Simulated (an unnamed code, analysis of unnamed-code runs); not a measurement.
# V_H in MgH2 (P4_2/mnm): configuration coordinates and capture (+1/0)

Aim: the energy curves of two charge states of V_H in MgH2 (P4_2/mnm) along the line between their structures, and what follows for transitions and capture. Model: a cell of 96 host atoms with 1 H taken out, both states relaxed beforehand.

Main program and level: unnamed code; plane-wave PAW DFT, PBEsol; two charge states of a defect supercell on the line between their minima, with what follows for optical transitions and capture.

This is a report of a sequence of runs, with most program output left out.

### 1. Starting point

The cell holds 95 atoms: 32 Mg and 63 H. Cell: a = 10.787 Å, b = 10.787 Å, c = 12.663 Å, α = 54.1°, β = 54.1°, γ = 71.9°. It derives from MgH2 (space group P4_2/mnm). Nearest the centre at fractional (0.473, 0.277, 0.625): Mg60 at 1.91 Å, Mg16 at 1.96 Å, Mg86 at 1.96 Å, H23 at 2.44 Å, H64 at 2.72 Å, H65 at 2.72 Å, H68 at 2.73 Å, H57 at 2.73 Å.

Screening for the image-charge correction: ε∞ = (4.16, 4.16, 4.21), ε0 = (11.89, 11.89, 8.50), from a response run on this crystal (DFPT, PBEsol) at that run's own cell.

The cell's shortest repeat is 10.8 Å.

Found beforehand by place-levels on the two relaxed states: the level (+1/0) lies 2.40 eV above the valence top of a gap of 3.47 eV (PBEsol).

### 2. Charge 0 at its own minimum

This point is the zero of the line: the relaxed structure of the state that holds the electron.

cc1.q0_M1.l0/input.yaml

```yaml
crystal:
  lattice:
    - [0.0, 8.95437031, 6.0154814]
    - [8.95437031, 0.0, 6.0154814]
    - [8.95437031, 8.95437031, 0.0]
  atoms:
    - { symbol: Mg, position: [0.12521082234, 0.12433007697, 0.12542029906] }
    - { symbol: Mg, position: [0.37614666747, 0.37391346161, 0.37565908096] }
[... 11 atom lines left out ...]
    - { symbol: Mg, position: [0.37616477987, 0.37391089635, 0.87385932567] }
[... 1 atom line left out ...]
    - { symbol: Mg, position: [0.24902304459, 0.24822358829, 0.7511789929] }
[... 1 atom line left out ...]
    - { symbol: H, position: [0.25177182636, 0.24712685759, 0.59828802635] }
    - { symbol: H, position: [0.22197180462, 0.02627482896, 0.87576459842] }
[... 1 atom line left out ...]
    - { symbol: H, position: [0.25174504072, 0.24718854021, 0.90239211716] }
    - { symbol: H, position: [0.02723373237, 0.22224468258, 0.87507760712] }
    - { symbol: H, position: [0.28008290246, 0.47004720773, 0.62471423052] }
[... 6 atom lines left out ...]
    - { symbol: H, position: [0.22379902431, 0.52634144935, 0.3758919009] }
[... 4 atom lines left out ...]
    - { symbol: H, position: [0.27749346163, 0.97206804826, 0.12535410499] }
    - { symbol: Mg, position: [0.12535308725, 0.6247460593, 0.62471305877] }
    - { symbol: Mg, position: [0.37470439348, 0.87541932761, 0.87473161756] }
[... 4 atom lines left out ...]
    - { symbol: H, position: [0.22378220971, 0.52632084168, 0.87370393599] }
[... 4 atom lines left out ...]
    - { symbol: H, position: [0.27748959634, 0.97202802785, 0.62453708243] }
[... 1 atom line left out ...]
    - { symbol: Mg, position: [0.87474467495, 0.37537903238, 0.37478248318] }
    - { symbol: Mg, position: [0.50017782396, -0.00017292201, -1.051682e-05] }
    - { symbol: Mg, position: [0.75025657679, 0.24993999703, 0.24950586294] }
[... 5 atom lines left out ...]
    - { symbol: H, position: [0.74820703495, 0.25147251382, 0.40222797592] }
    - { symbol: H, position: [0.52790572904, 0.22213929247, 0.37362303955] }
    - { symbol: H, position: [0.778058135, 0.4726217892, 0.12388410701] }
    - { symbol: Mg, position: [0.6236660932, 0.12644727538, 0.62472509468] }
[... 1 atom line left out ...]
    - { symbol: Mg, position: [0.50018117378, -0.00022851074, 0.49960601605] }
    - { symbol: Mg, position: [0.75029596158, 0.24993013896, 0.74990596442] }
    - { symbol: H, position: [0.4988235414, 0.00179270647, 0.84721048134] }
    - { symbol: H, position: [0.74832703016, 0.2512804064, 0.59773239444] }
    - { symbol: H, position: [0.72299151989, 0.02710619239, 0.874153976] }
[... 1 atom line left out ...]
    - { symbol: H, position: [0.49868772103, 0.00189505365, 0.65176469937] }
[... 1 atom line left out ...]
    - { symbol: H, position: [0.52795068062, 0.2221789355, 0.87578501751] }
    - { symbol: H, position: [0.77806094255, 0.47261630545, 0.62486419493] }
[... 4 atom lines left out ...]
    - { symbol: H, position: [0.50303413349, 0.49819079295, 0.34710571233] }
[... 1 atom line left out ...]
    - { symbol: H, position: [0.72383781501, 0.52810044448, 0.37388112885] }
[... 3 atom lines left out ...]
    - { symbol: H, position: [0.52783834748, 0.72280927787, 0.3743643188] }
[... 3 atom lines left out ...]
    - { symbol: Mg, position: [0.50190967259, 0.50099832191, 0.49834047058] }
[... 5 atom lines left out ...]
    - { symbol: H, position: [0.50291570552, 0.49831932008, 0.65124710115] }
[... 2 atom lines left out ...]
    - { symbol: H, position: [0.77634979517, 0.97376343589, 0.62466517726] }
  host:
    repeats: [2, 2, 2]
    atoms:
      - { symbol: Mg, position: [0.25, 0.25, 0.25] }
      - { symbol: Mg, position: [0.75, 0.75, 0.75] }
      # ... 10 more atoms of the perfect host
basis:
  ecutwfc: 420
  xc_grid: 2
hamiltonian:
  xc: pbesol
kpoints:
  mp_grid: { grid: [1, 1, 1] }
magnetization:
  spin_polarized: true
  initial_magnetization: 1
  spin_locking: { lock_magnetization: hard }
scf:
  occupations: { method: fermi_dirac, width: 0.01 }
  max_iter: 80
output:
  forces: true
  charged_corrections:
    epsilon: [4.16, 4.16, 4.21]
    static_epsilon: [11.89, 11.89, 8.5]
    defect_position: [0.472772, 0.277228, 0.625]
  eigenvalues: true
checkpoint:
  read: "../q0_M1.relax_smeared.run"
  write: "../cc1.q0_M1.l0.run"
  compress: false
  write_wavefunctions: false
  write_every: 100000
```

The run is started by

```bash
$ dft run input.yaml --threads 4 --pin off --max-ram 7536MiB --backend cpu --events-out ev --progress --plain --runs-dir out
```

The job ended after 3.7 s (4 threads of Intel Xeon 6975P-C (Granite Rapids), shared host; peak memory 1.8 GiB; 13 s of CPU time).

### 3. Points between and beyond the minima

To see how much energy the lattice takes up, both states are solved on one line of structures that joins their minima and runs past them.

Structures on the straight line R(λ) = R₀ + λ (R₁ − R₀), with the centre of mass held: λ = 0 is the minimum of charge 0, λ = 1 that of charge +1. Each run starts from a saved state.

One of them, charge +1, at λ = -1:

cc1.qp1.lm1/input.yaml differs from cc1.q0_M1.l0/input.yaml in the positions (at λ = -1) and in:

```yaml
total_charge: 1
output:
  forces: true
  charged_corrections:
    epsilon: [4.16, 4.16, 4.21]
    static_epsilon: [11.89, 11.89, 8.5]
    defect_position: [0.472772, 0.277228, 0.625]
checkpoint:
  read: "../qp1.relax_smeared.run"
  write: "../cc1.qp1.lm1.run"
  compress: false
  write_wavefunctions: false
  write_every: 100000
```

Left out against it: magnetization.

Wall time 4 s (4 threads); peak memory 1.3 GiB; 14 s of CPU time.

One of them, charge 0, moment 1, at λ = -1:

The input cc1.q0_M1.lm1/input.yaml has the atoms of cc1.qp1.lm1/input.yaml; these sections differ:

```yaml
magnetization:
  spin_polarized: true
  initial_magnetization: 1
  spin_locking: { lock_magnetization: hard }
checkpoint:
  read: "../q0_M1.relax_smeared.run"
  write: "../cc1.q0_M1.lm1.run"
  compress: false
  write_wavefunctions: false
  write_every: 100000
```

Left out against it: total_charge.

It took 10 s on 4 threads; peak memory 2 GiB; 39 s of CPU time.

All points, each state counted from its own lowest energy (eV):

```tsv
λ	Q (amu½ Å)	charge +1	charge 0, moment 1
-1	-2.561	2.8261	0.8918
-0.5	-1.281	1.5890	0.2036
0	0.000	0.7041	0.0000
0.25	0.640	0.3950	0.0439
0.5	1.281	0.1752	0.1674
0.75	1.921	0.0439	0.3584
1	2.561	0.0000	0.6039
1.5	3.842	0.1722	1.1650 *
2	5.123	0.6940	1.7068 *
```

A star marks a point that may lie on another electronic state: levels at the Fermi energy are partly filled, the spin density has changed much against the state's minimum, or the energy drops under the curve of the other points.

The 18 points took 2 min together, 4.3 s each at the median.

On a common scale the upper curve is charge +1 with an electron at the conduction bottom, so its minimum is set 1.08 eV (gap less level) over that of charge 0.

### 4. The curves put together

Each curve is fitted by a parabola E = ½ Ω² Q² through its own minimum; ħΩ is the phonon energy of the one effective mode and S = relaxation energy / ħΩ its Huang–Rhys factor.

Starred points are left out of the fits.

ΔQ = 2.561 amu½ Å, ΔR = 0.677 Å, so the mode's mass is 14.3 amu. Point groups read at 0.1 Å tolerance: mm2 (lower state), mm2 (upper state).

```tsv
state	ħΩ (meV)	relaxation energy (eV)	S	largest miss of the parabola (meV)
charge +1	30.0	0.704	23.48	11.7
charge 0, moment 1	30.6	0.604	19.76	158.7
```

The fit is rough: for the lower state it misses by up to 159 meV, the two points next to the minimum give ħΩ = 32 meV, and relaxation energy and ΔQ alone give 28 meV.

Move from the lower to the upper state's minimum by atom:

```tsv
atom	x (Å)	y (Å)	z (Å)	size
Mg60	-0.208	0.209	0.000	0.295
Mg86	0.158	-0.157	0.144	0.265
Mg16	0.155	-0.157	-0.145	0.264
H95	-0.113	0.115	-0.001	0.161
H82	0.047	-0.050	0.134	0.151
H22	0.048	-0.049	-0.133	0.150
H68	0.070	-0.044	0.064	0.105
H65	0.045	-0.070	-0.063	0.104
H64	0.044	-0.068	0.062	0.102
H57	0.067	-0.043	-0.063	0.102
Mg87	-0.058	0.058	-0.020	0.084
Mg15	-0.057	0.057	0.020	0.083
```

### 5. Vertical changes of charge, corrected

In an optical transition the ions can't follow, so only the electrons screen the change of charge; place-levels corrects the end points with that in mind.

cc1.vertical.yaml

```yaml
host:
  run: host.point.run
  levels_from: { run: edges.point.run }
states: [qp1.point.run, q0_M1.point.run]
geometry_from:
  qp1.point.run: qp1.relax_smeared.run
  q0_M1.point.run: q0_M1.relax_smeared.run
  host.point.run: host.relax.run
  cc1.qp1.l1.run: qp1.relax_smeared.run
  cc1.q0_M1.l0.run: q0_M1.relax_smeared.run
chemical_potentials:
  H:
    energy: -15.609288
    dataset: "<sha256 of the dataset>"
epsilon: [4.16, 4.16, 4.21]
static_epsilon: [11.89, 11.89, 8.5]
vertical:
  - { from: cc1.qp1.l1.run, to: cc1.q0_M1.l1.run, alignment: { sites: { defect_position: [0.472772, 0.277228, 0.625] } } }
  - { from: cc1.q0_M1.l0.run, to: cc1.qp1.l0.run, alignment: { sites: { defect_position: [0.472772, 0.277228, 0.625] } } }
```

The run is started by

```bash
$ dft place-levels cc1.vertical.yaml -- --threads 4 --pin off --max-ram 7536MiB
```

Run time: 0.26 s. Hardware: 4 threads.

Vertical changes of charge, corrected (eV). The first two columns give the cost with the electron taken from or given to that edge; the vertical level is the first column, with its sign turned where an electron leaves. One-particle levels count from the valence top, with their correction in brackets; a star marks one that the program finds not clear of the host's bands.

```tsv
charges	cost, electron at the valence top	cost, electron at the conduction bottom	correction	one-particle level, first charge	second charge
+1 to 0	3.28	-0.20	0.11	2.84 (-0.35)	3.85 (+0.56) *
0 to +1	-1.41	2.06	0.45	2.15 (+0.01)	0.85 (-0.92)
```

### 6. Orbitals for the electron–phonon coupling

The coupling needs overlaps of orbitals at neighbouring structures, which the program takes from norm-conserving runs with a tight threshold. They are made at the minimum of charge 0, the less charged state, and at four steps along the line, two short and two twice as long. The cutoff is set under the files' recommended 1143 eV to save time; its effect on the coupling is not tested here.

The input cc1.nc0/input.yaml has the atoms of cc1.q0_M1.l0/input.yaml; these sections differ:

```yaml
crystal:
  symmetry: { detect: false }
basis:
  xc_grid: 2
  ecutwfc: 820
hamiltonian:
  xc: pbesol
  pseudopotentials: { kind: nc }
scf:
  occupations: { method: fermi_dirac, width: 0.01 }
  max_iter: 120
  lower_state_search: "off"
  n_extra_bands: 71
  convergence: { dr2_threshold: "1.0e-12 eV" }
output:
  orbitals: { bands: [v30, c30], seedname: "../cc1.nc0" }
  eigenstates: { localisation: true }
checkpoint:
  write: "../cc1.nc0.run"
  compress: false
  write_wavefunctions: true
  write_every: 100000
```

Left out against it: crystal.host.

The run is started by

```bash
$ dft run input.yaml --threads 4 --pin off --max-ram 7536MiB --backend cpu --events-out ev --progress --plain --runs-dir out
```

Run time: 22 s. Hardware: 4 threads; peak memory 3.5 GiB; 85 s of CPU time.

Levels next to the filling edge (bands from 0):

```tsv
spin	band	energy (eV)	occupation	spread over (atoms)
down	185	1.625	1.00	34.1
down	186	1.627	1.00	33.7
down	187	1.628	1.00	26.0
down	188	1.629	1.00	29.8
down	189	1.827	1.00	37.1
down	190	1.863	1.00	39.3
down	191	5.182	0.00	17.6
down	192	5.627	0.00	75.0
down	193	5.641	0.00	71.8
down	194	5.855	0.00	86.1
down	195	5.858	0.00	84.7
up	186	1.616	1.00	33.9
up	187	1.623	1.00	26.1
up	188	1.623	1.00	26.2
up	189	1.818	1.00	36.6
up	190	1.852	1.00	39.3
up	191	4.111	1.00	12.5
up	192	5.598	0.00	75.1
up	193	5.603	0.00	74.7
up	194	5.822	0.00	86.2
up	195	5.823	0.00	86.2
up	196	6.356	0.00	78.6
```

The displaced runs:

```tsv
Q (amu½ Å)	outcome	energy less the first (meV)	time
-0.1739	converged	3.40	24 s
-0.0870	converged	0.82	23 s
0.0870	converged	0.91	23 s
0.1739	converged	3.52	22 s
```

### 7. The coupling

The slope of the matrix element between the defect level and the band-edge states, along the line, is the coupling that drives capture.

cc1.yaml

```yaml
reference: cc1.nc0.orbitals
displaced: [cc1.nc1.orbitals, cc1.nc2.orbitals, cc1.nc3.orbitals, cc1.nc4.orbitals]
states: [v8, c8]
```

The run is started by

```bash
$ dft overlap-orbitals cc1.yaml
```

Wall time 0.41 s (4 threads).

W = d⟨defect|H|band⟩/dQ in eV amu⁻½ Å⁻¹, root mean square over the states named: the first spread-out states under and over the defect level, with partners within 0.06 eV, five at most; they need not be the host's band edges:

```tsv
carrier	spin	defect level	edge states	|W|	|W| with the projectors' correction	fit error	slope of the defect level (same unit)
hole	up	v1	v2 v3	0.0319	0.0319	1.6e-5	0.541
electron	up	v1	c1 c2	0.0299	0.0310	9.0e-6	0.541
```

The largest couplings of the defect level to single states of the window: v3 (-2.29 eV) 0.045, c2 (+1.49 eV) 0.044, c6 (+2.81 eV) 0.032, v5 (-2.49 eV) 0.018, c8 (+2.84 eV) 0.0021.

### 8. Masses of the carriers

A charged centre draws or repels the carrier, by a factor that depends on its mass.

masses/input.yaml

```yaml
crystal:
  lattice:
    - [4.4771851529, 0.0, 0.0]
    - [0.0, 4.4771851529, 0.0]
    - [0.0, 0.0, 3.0077406997]
  atoms:
    - { symbol: Mg, position: [0.5, 0.5, 0.5] }
    - { symbol: Mg, position: [0.0, 0.0, 0.0] }
    - { symbol: H, position: [0.6955437503, 0.6955437503, 0.0] }
    - { symbol: H, position: [0.8044562497, 0.1955437503, 0.5] }
    - { symbol: H, position: [0.3044562497, 0.3044562497, 0.0] }
    - { symbol: H, position: [0.1955437503, 0.8044562497, 0.5] }
basis:
  ecutwfc: 420
  xc_grid: 2
hamiltonian:
  xc: pbesol
kpoints:
  mp_grid: { grid: [6, 6, 9] }
scf:
  occupations: { method: fixed }
  n_extra_bands: 6
  self_checks: high
output:
  eigenstates:
    kpoints:
      - [0.153646, 0.15625, -0.067708]
      - [0.17502298, 0.15625, -0.067708]
      - [0.13226902, 0.15625, -0.067708]
      - [0.153646, 0.17762698, -0.067708]
      - [0.153646, 0.13487302, -0.067708]
      - [0.153646, 0.15625, -0.0533471]
      - [0.153646, 0.15625, -0.0820689]
      - [0.398438, 0.398438, -0.5]
      - [0.41981498, 0.398438, -0.5]
      - [0.37706102, 0.398438, -0.5]
      - [0.398438, 0.41981498, -0.5]
      - [0.398438, 0.37706102, -0.5]
      - [0.398438, 0.398438, -0.4856391]
      - [0.398438, 0.398438, -0.5143609]
checkpoint:
  read: "../edges.run"
```

The run is started by

```bash
$ dft run input.yaml --threads 4 --pin off --max-ram 7536MiB --backend cpu --events-out ev --progress --plain --runs-dir out
```

Elapsed: 0.39 s, on 4 threads; peak memory 0.47 GiB.

Second differences of the edge levels at 0.03 Å⁻¹, averaged as inverse masses over directions and degenerate bands, give 0.47 mₑ for electrons and 0.95 mₑ for holes (no spin–orbit coupling). They enter the Sommerfeld factor and the thermal velocity alone.

(Part 1 of 2 ends here.)

[Logs are printed without paths, hosts, clocks, repeated set-up lines and the standing remarks that a program may print on its own settings, such as how far it seeks lower states.]

[Hosts, paths, dates, database ids (printed as entryN), source tags and the programs' standing remarks are cut or masked in the printed files.]

[For some hosts the program warned that the k-mesh of the response run may be too coarse for force constants and the static dielectric constant; such warnings are not shown here.]
